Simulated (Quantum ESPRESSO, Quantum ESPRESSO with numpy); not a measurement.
# Carriers in SiO2, part 8 of 8

How do electrons and holes move in SiO2? Find the band edges, their curvature and the transport coefficients against doping.

Quantum ESPRESSO 7.5; DFT PBEsol, scalar-relativistic, plane waves, GBRV ultrasoft pseudopotentials.

So far. Step 6 (Bands along a path): On this path the gap is direct, 5.65 eV, with the valence top at Γ and the conduction bottom at Γ. Step 9 (Curvature at the band edges): The refined gap is 5.651 eV, within a few meV of the value on the ground-state mesh.

### 10. Boltzmann transport at constant relaxation time

Boltzmann transport with one relaxation time: doping only moves the chemical potential, and τ drops out of the Seebeck and Hall coefficients.

This step: DFT PBEsol, scalar-relativistic, plane waves, GBRV ultrasoft pseudopotentials (Quantum ESPRESSO with numpy post-processing).

This step gave:

| Item | Value |
| --- | --- |
| hole density-of-states mass at 300 K | 1.98 m_e, all valleys |
| electron density-of-states mass at 300 K | 0.415 m_e, all valleys; rough where light |
| gap used | 5.651 eV |

Rigid bands, constant relaxation time; rows that the mesh does not resolve are left out. Transport, by row, the first 40 of 47 rows:

```tsv
T (K)	doping (cm^-3, + holes)	mu - E_VBM (eV)	S x (uV/K)	S y (uV/K)	S z (uV/K)	sigma/tau x (1/(Ω m s))	sigma/tau y (1/(Ω m s))	sigma/tau z (1/(Ω m s))	kappa_e/tau x (W/(m K s))	kappa_e/tau y (W/(m K s))	kappa_e/tau z (W/(m K s))	S² sigma/tau x (W/(m K² s))	S² sigma/tau y (W/(m K² s))	S² sigma/tau z (W/(m K² s))	R_H, B along z (cm³/C)	Lorenz number (1e-8 V²/K²)	conductivity mass (m_e)	minority/majority carriers	mean S with tau ~ 1/DOS (uV/K)
300	-1.00e21	6.389	-17.2	-11.9	-14.8	4.85e19	4.41e19	5.01e19	3.45e14	3.20e14	3.71e14	1.44e10	6.29e9	1.09e10	-0.00625	2.42	0.593	3.30e-109	-4.3
300	-3.00e20	6.015	-28.5	-29.7	-29.9	1.62e19	1.73e19	1.84e19	1.17e14	1.23e14	1.32e14	1.31e10	1.52e10	1.64e10	-0.0208	2.39	0.489	2.10e-102	-13.4
300	-1.00e20	5.832	-55	-58.9	-58.2	6.09e18	6.16e18	6.62e18	4.21e13	4.27e13	4.60e13	1.84e10	2.14e10	2.24e10	-0.0625	2.31	0.448	7.60e-99	-37.4
300	-1.00e19	5.674	-188	-193.8	-192.2	6.82e17	6.27e17	6.93e17	3.90e12	3.71e12	4.07e12	2.41e10	2.35e10	2.56e10	-0.624	1.95	0.422	3.30e-95	-151.6
300	-3.00e18	5.634	-284.4	-290.2	-288.2	2.07e17	1.88e17	2.09e17	1.13e12	1.07e12	1.18e12	1.67e10	1.58e10	1.73e10	-2.08	1.87	0.421	5.20e-94	-242.9
300	-1.00e18	5.603	-376.9	-382.7	-380.5	6.91e16	6.25e16	6.96e16	3.74e11	3.53e11	3.91e11	9.82e9	9.15e9	1.01e10	-6.24	1.85	0.42	5.20e-93	-333.7
300	-1.00e17	5.542	-574.3	-580.1	-577.8	6.92e15	6.25e15	6.97e15	3.73e10	3.51e10	3.89e10	2.28e9	2.10e9	2.33e9	-62.5	1.84	0.42	5.50e-91	-530.3
300	1.00e17	0.1692	767.2	795	804.1	6.78e15	4.78e14	6.15e14	3.18e10	3.17e9	3.94e9	3.99e9	3.02e8	3.98e8	61.5	1.65	1.07	5.50e-91	713.4
300	1.00e18	0.1096	568.9	596.7	605.8	6.78e16	4.78e15	6.15e15	3.18e11	3.18e10	3.94e10	2.19e10	1.70e9	2.26e9	6.15	1.65	1.07	5.50e-93	515.2
300	3.00e18	0.081	474.5	502.4	511.4	2.03e17	1.43e16	1.85e16	9.54e11	9.54e10	1.18e11	4.57e10	3.61e9	4.83e9	2.05	1.65	1.08	6.00e-94	420.8
300	1.00e19	0.0491	371.7	399.7	408.8	6.71e17	4.76e16	6.15e16	3.18e12	3.19e11	3.94e11	9.28e10	7.61e9	1.03e10	0.614	1.66	1.08	5.30e-95	318.2
300	3.00e19	0.0186	279.6	308.2	317	1.97e18	1.42e17	1.85e17	9.48e12	9.67e11	1.19e12	1.54e11	1.35e10	1.86e10	0.204	1.69	1.1	5.40e-96	226.8
300	1.00e20	-0.0197	184	214.8	221.7	6.17e18	4.64e17	6.18e17	3.11e13	3.34e12	4.02e12	2.09e11	2.14e10	3.04e10	0.0608	1.77	1.17	3.70e-97	133.1
300	3.00e20	-0.066	108.9	148.3	145	1.58e19	1.33e18	1.86e18	8.81e13	1.07e13	1.28e13	1.87e11	2.94e10	3.92e10	0.0198	1.96	1.34	2.00e-98	60.9
300	1.00e21	-0.1418	54	113.6	93.9	3.56e19	4.56e18	5.74e18	2.36e14	3.73e13	4.97e13	1.04e11	5.89e10	5.06e10	0.00577	2.34	1.84	3.30e-100	3.6
600	-1.00e21	6.384	-32.1	-24	-28.1	4.79e19	4.37e19	5.01e19	6.90e14	6.28e14	7.21e14	4.93e10	2.52e10	3.97e10	-0.00629	2.4	0.597	6.40e-55	-8.5
600	-3.00e20	6.008	-57.9	-56.7	-57.5	1.61e19	1.70e19	1.82e19	2.26e14	2.30e14	2.49e14	5.39e10	5.48e10	6.00e10	-0.0209	2.29	0.495	3.00e-51	-30
600	-1.00e20	5.819	-104.6	-109.5	-108.4	5.94e18	6.07e18	6.52e18	7.55e13	7.65e13	8.26e13	6.51e10	7.28e10	7.67e10	-0.0626	2.11	0.456	3.50e-49	-74.2
600	-3.00e19	5.7	-184.3	-191.1	-189.2	1.89e18	1.85e18	2.02e18	2.18e13	2.18e13	2.36e13	6.43e10	6.77e10	7.22e10	-0.208	1.94	0.44	1.20e-47	-147.7
600	-1.00e19	5.626	-270.9	-278.2	-276.2	6.44e17	6.20e17	6.77e17	7.10e12	7.05e12	7.65e12	4.73e10	4.80e10	5.17e10	-0.625	1.87	0.435	1.50e-46	-230.9
600	-3.00e18	5.557	-371.7	-379.2	-377	1.95e17	1.86e17	2.04e17	2.11e12	2.09e12	2.27e12	2.69e10	2.68e10	2.90e10	-2.08	1.84	0.434	1.90e-45	-330.1
600	-1.00e18	5.498	-465.6	-473	-470.9	6.51e16	6.21e16	6.80e16	7.00e11	6.94e11	7.54e11	1.41e10	1.39e10	1.51e10	-6.25	1.83	0.433	1.70e-44	-423.4
600	-1.00e17	5.379	-663.6	-671.1	-668.9	6.51e15	6.21e15	6.80e15	6.99e10	6.93e10	7.52e10	2.87e9	2.80e9	3.04e9	-62.5	1.83	0.433	1.80e-42	-621.2
600	1.00e17	0.408	872.2	947.3	955.5	4.30e15	4.56e14	6.08e14	4.24e10	7.41e9	1.17e10	3.27e9	4.10e8	5.55e8	60.1	1.91	1.58	1.80e-42	807.4
600	1.00e18	0.2889	673.9	748.9	757.2	4.30e16	4.56e15	6.08e15	4.24e11	7.41e10	1.17e11	1.95e10	2.56e9	3.48e9	6.01	1.91	1.58	1.80e-44	609.1
600	3.00e18	0.232	579.3	654.4	662.6	1.29e17	1.37e16	1.82e16	1.27e12	2.22e11	3.51e11	4.32e10	5.86e9	8.00e9	2	1.91	1.58	2.00e-45	514.5
600	1.00e19	0.1694	476	551.1	559.4	4.28e17	4.56e16	6.08e16	4.23e12	7.40e11	1.17e12	9.69e10	1.39e10	1.90e10	0.6	1.92	1.58	1.80e-46	411
600	3.00e19	0.1116	382.4	457.9	466.1	1.27e18	1.37e17	1.82e17	1.27e13	2.22e12	3.52e12	1.86e11	2.87e10	3.96e10	0.2	1.93	1.6	1.90e-47	317.3
600	1.00e20	0.0459	282.4	358.8	367	4.07e18	4.55e17	6.07e17	4.17e13	7.33e12	1.18e13	3.25e11	5.85e10	8.17e10	0.0597	1.97	1.65	1.60e-48	216.5
600	3.00e20	-0.0197	197.9	275.9	285	1.11e19	1.36e18	1.82e18	1.21e14	2.14e13	3.55e13	4.34e11	1.03e11	1.47e11	0.0197	2.08	1.78	1.50e-49	129.7
600	1.00e21	-0.1057	124.6	199.4	217.2	2.83e19	4.54e18	6.01e18	3.61e14	6.53e13	1.15e14	4.39e11	1.80e11	2.83e11	0.00586	2.32	2.18	8.60e-51	47.9
900	-1.00e21	6.376	-47.1	-37.1	-42.1	4.75e19	4.32e19	4.96e19	1.00e15	9.14e14	1.05e15	1.06e11	5.95e10	8.78e10	-0.0063	2.34	0.602	1.40e-36	-13.6
900	-3.00e20	5.996	-85.7	-82.2	-84.1	1.59e19	1.66e19	1.78e19	3.24e14	3.16e14	3.49e14	1.17e11	1.12e11	1.26e11	-0.0209	2.18	0.503	6.10e-34	-47.7
900	-1.00e20	5.797	-145.4	-148.5	-148.1	5.78e18	5.94e18	6.38e18	1.06e14	1.05e14	1.15e14	1.22e11	1.31e11	1.40e11	-0.0627	2	0.467	2.40e-32	-106
900	-3.00e19	5.657	-233.6	-239.1	-237.9	1.81e18	1.82e18	1.96e18	3.09e13	3.05e13	3.34e13	9.89e10	1.04e11	1.11e11	-0.209	1.88	0.454	4.80e-31	-191.4
900	-1.00e19	5.558	-323.4	-329.6	-328.1	6.13e17	6.08e17	6.59e17	1.02e13	1.00e13	1.10e13	6.42e10	6.61e10	7.10e10	-0.627	1.84	0.449	5.20e-30	-279.8
900	-3.00e18	5.459	-425.5	-431.8	-430.3	1.85e17	1.83e17	1.98e17	3.04e12	3.00e12	3.27e12	3.35e10	3.41e10	3.67e10	-2.09	1.83	0.448	6.20e-29	-381.1
900	-1.00e18	5.373	-519.6	-526.1	-524.5	6.18e16	6.10e16	6.62e16	1.01e12	9.97e11	1.09e12	1.67e10	1.69e10	1.82e10	-6.26	1.82	0.448	5.70e-28	-475.1
900	-1.00e17	5.193	-717.8	-724.3	-722.7	6.18e15	6.10e15	6.62e15	1.01e11	9.96e10	1.09e11	3.19e9	3.20e9	3.46e9	-62.6	1.82	0.447	5.70e-26	-673.2
900	1.00e17	0.6855	958.9	1035	1063	2.76e15	4.25e14	6.19e14	4.74e10	8.42e9	1.48e10	2.54e9	4.55e8	7.00e8	58.5	2.06	2.22	5.70e-26	876.9
```

Mean of the diagonal. The Seebeck coefficient by p-type doping:

```tsv
p-type doping (cm^-3)	300 K (μV/K)	600 K (μV/K)	900 K (μV/K)
1.0e17	789	925	1019
1.0e18	590	727	821
3.0e18	496	632	726
1.0e19	393	529	622
3.0e19	302	435	528
1.0e20	207	336	426
3.0e20	134	253	337
1.0e21	87.2	180	248
```

The density of states has structure finer than the step of the table below, so its rows give means over 0.25 eV, whole bins alone (the curve runs from -1.5 to 7.14 eV). Peaks (eV: height): -0.420: 12.1.

Table of density of states by energy, zero at the valence-band maximum; means over each step:

```tsv
energy (eV)	density of states (states/eV/cell)
-1.25	5.03
-1.00	4.87
-0.75	6.39
-0.50	9.69
-0.25	4.00
0.00	0.266
0.25	0
0.50	0
0.75	0
1.00	0
1.25	0
1.50	0
1.75	0
2.00	0
2.25	0
2.50	0
2.75	0
3.00	0
3.25	0
3.50	0
3.75	0
4.00	0
4.25	0
4.50	0
4.75	0
5.00	0
5.25	0
5.50	1.2e-4
5.75	0.0502
6.00	0.120
6.25	0.188
6.50	0.261
6.75	0.358
7.00	0.801
```

Settings: bands on 10×8×10 points, 1142 star functions (5 a point), sums on 60×48×55; no shift of the gap.

The thermal density-of-states mass of electrons, 0.41 mₑ, agrees with 0.41 mₑ from the curvature and the valley count.

### 11. Summary of results

```json
{
  "gap": "5.651 eV, direct",
  "valence-band maximum": "Γ",
  "conduction-band minimum": "Γ",
  "electron masses (mₑ)": "0.392, 0.416, 0.419",
  "hole masses (mₑ)": "0.394, 3.9, 5.01",
  "Seebeck coefficient at 300 K, n-type 1e19 cm⁻³ (x, y, z)": "-188, -194, -192 µV/K",
  "Seebeck coefficient at 300 K, p-type 1e19 cm⁻³ (x, y, z)": "372, 400, 409 µV/K"
}
```

SiO2 has a direct gap of 5.65 eV at this level, from Γ to Γ, with conductivity masses of 0.41 mₑ (from the curvature) for electrons and 1 mₑ for holes. The conduction valley is nearly isotropic. At 1e20 cm⁻³ and 300 K the power factor over τ is larger for holes, by a factor of 4.2; equal relaxation times are assumed, which favours heavy bands. Between 1e17 and 1e18 cm⁻³ the Seebeck coefficient of holes falls by 198 µV/K, the (k/e) ln 10 = 198 µV/K a decade of a non-degenerate gas. Semilocal functionals usually give gaps that are too small, and light masses that are too light along with them.

Measured cost of this study's runs, whether or not they are used above (Quantum ESPRESSO's pw.x, PBEsol, SiO2, 12 atoms, cutoff 45 Ry), all on 8 MPI ranks of Arm Neoverse V1, shared host:

| run | k-mesh | dense mesh | runs | wall time |
| --- | --- | --- | --- | --- |
| SCF | 4×4×4 | – | 1 | 15 s |
| cell relaxation | 6×4×4 | – | 1 | 2.4 min |
| SCF | 6×4×4 | – | 1 | 22 s |
| states at fixed density | 10×8×10 | 10×8×10 | 1 | 85 s |
| bands at fixed density | – | – | 4 | 10 to 67 s each |

Each time is that of one step. Some steps read the files of earlier runs, which need not all be listed here.

[Launcher and loader lines and one remark on files are left out of these logs.]

[Logs are printed without paths, hosts, clocks, repeated set-up lines and the standing remarks that a program may print on its own settings, such as how far it seeks lower states.]

[Hosts, paths, dates, database ids (printed as entryN), source tags and the programs' standing remarks are cut or masked in the printed files.]
